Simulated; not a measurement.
In doubt: masses and optical values from hybrid runs of this build are listed as unsure (in some of the runs), which bears on the screening that GW takes from such a start.

Two G0W0 runs on RbCaH3 (Pm-3m).

```cif
data_structure
_symmetry_space_group_name_H-M 'P 1'
_symmetry_Int_Tables_number 1
_cell_length_a 4.5470
_cell_length_b 4.5470
_cell_length_c 4.5470
_cell_angle_alpha 90.000
_cell_angle_beta 90.000
_cell_angle_gamma 90.000
_cell_volume 94.01
loop_
_atom_site_label
_atom_site_type_symbol
_atom_site_fract_x
_atom_site_fract_y
_atom_site_fract_z
_atom_site_occupancy
Rb1 Rb 0.00000 0.00000 0.00000 1
Ca2 Ca 0.50000 0.50000 0.50000 1
H3 H 0.00000 0.50000 0.50000 1
H4 H 0.50000 0.00000 0.50000 1
H5 H 0.50000 0.50000 0.00000 1
```

The cell and positions come from the Crystallography Open Database and are kept as given unless a step says otherwise. PAW set soft_2, made with PBE.

The first (start HSE06, 4×4×4 mesh, 603 empty bands, screening to 200 eV; 1 × NVIDIA H100 80GB HBM3 (shared by 3 runs) with 3 threads of AMD EPYC 7R13 (Zen 3), shared host) gave, on its mesh: starting gap 4.47 eV, G0W0 gap 6.37 eV, RPA ε∞ (mean) 2.50, 32 s.

Question: The second changes start from HSE06 to PBE and frequency model from contour deformation to plasmon pole. What does it give?

It gave: starting gap 3.28 eV, G0W0 gap 5.79 eV, RPA ε∞ (mean) 2.88, 24 s. The G0W0 gap moves by −0.58 eV, −1.19 eV from the start and +0.60 eV from the correction.

Limits: not at the basis limit; no spin-orbit coupling.

[Paths, hosts, dates, memory and timing lines, banners, echoed tables and standing remarks are left out of the program output.]

[Logs are printed without paths, hosts, clocks, repeated set-up lines and the standing remarks that a program may print on its own settings, such as how far it seeks lower states.]

[Runs of the session that timed out or met a known fault of the program may be left out.]

[Cells called generated may have been cut or substituted from an entry of the Crystallography Open Database or the Materials Project.]

[Hosts, paths, dates, database ids (printed as entryN), source tags and the programs' standing remarks are cut or masked in the printed files.]
